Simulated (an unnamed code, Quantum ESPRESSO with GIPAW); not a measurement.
# C_Q, η_Q and the second-order shift of 75As in KAsF6

A plane-wave PAW calculation (PBE, the unnamed code) gives this electric field gradient, in 10²¹ V/m² and Cartesian axes, at one As site of KAsF6 (atom 1; AsF6; site symmetry -3):

```
      0.2030        0.0000        0.0000
      0.0000        0.2030        0.0000
      0.0000        0.0000       -0.4061
```

75As has spin 3/2, Q = 0.311 barn and |γ|/2π = 7.3150 MHz/T. The cell is the R-3 form of a database entry, atoms relaxed, static and at 0 K. 

**Task.** Find C_Q, η_Q and ν_Q, and the shift and width of the central transition under fast MAS at 9.4 T and 18.8 T.

1. The tensor is symmetric and traceless. Its eigenvalues, ordered by size, are V_xx = 0.2030, V_yy = 0.2030 and V_zz = -0.4061.

2. η_Q = (V_xx − V_yy)/V_zz = 0.000.

3. C_Q = eQV_zz/h. One unit of 10²¹ V/m² with one barn gives 24.18 MHz, so C_Q = 24.18 × 0.311 × −0.4061 = -3.054 MHz. A spectrum shows its size, not its sign.

4. ν_Q = 3C_Q/[2I(2I−1)] = 1.527 MHz in size, and P_Q = |C_Q|√(1 + η²/3) = 3.054 MHz.

5. The resonances lie at ν0 = 68.76 and 137.52 MHz, so ν_Q/ν0 is 0.022 at most and second order holds. The centre of gravity moves by δ_Q = −(3/40)(P_Q/ν0)² F × 10⁶ ppm, with F = [I(I+1) − 3/4]/[I²(2I−1)²] = 0.3333: -49.3 ppm at 9.4 T and -12.3 ppm at 18.8 T.

6. Summing the second-order term over orientations gives a full width of 106 ppm (7.3 kHz) and 26.4 ppm (3.6 kHz). In ppm both fall as 1/B²: (9.4/18.8)² = 0.250. The spinning rate must pass the static width for this shape to show cleanly.

Cost of the run (unnamed code, SCF and fields at the nuclei, PBE, KAsF6, 8 atoms, k-mesh 4×4×4, cutoff 420 eV): 1.9 s of wall time on 4 threads of Arm Neoverse V1, shared host.

[Banner, clock, file and message-heading lines were taken out of the pw.x and gipaw.x logs.]

[Logs are printed without paths, hosts, clocks, repeated set-up lines and the standing remarks that a program may print on its own settings, such as how far it seeks lower states.]

[Hosts, paths, dates, database ids (printed as entryN), source tags and the programs' standing remarks are cut or masked in the printed files.]

[This study's Quantum ESPRESSO runs used a patched development version (8.0dev).]
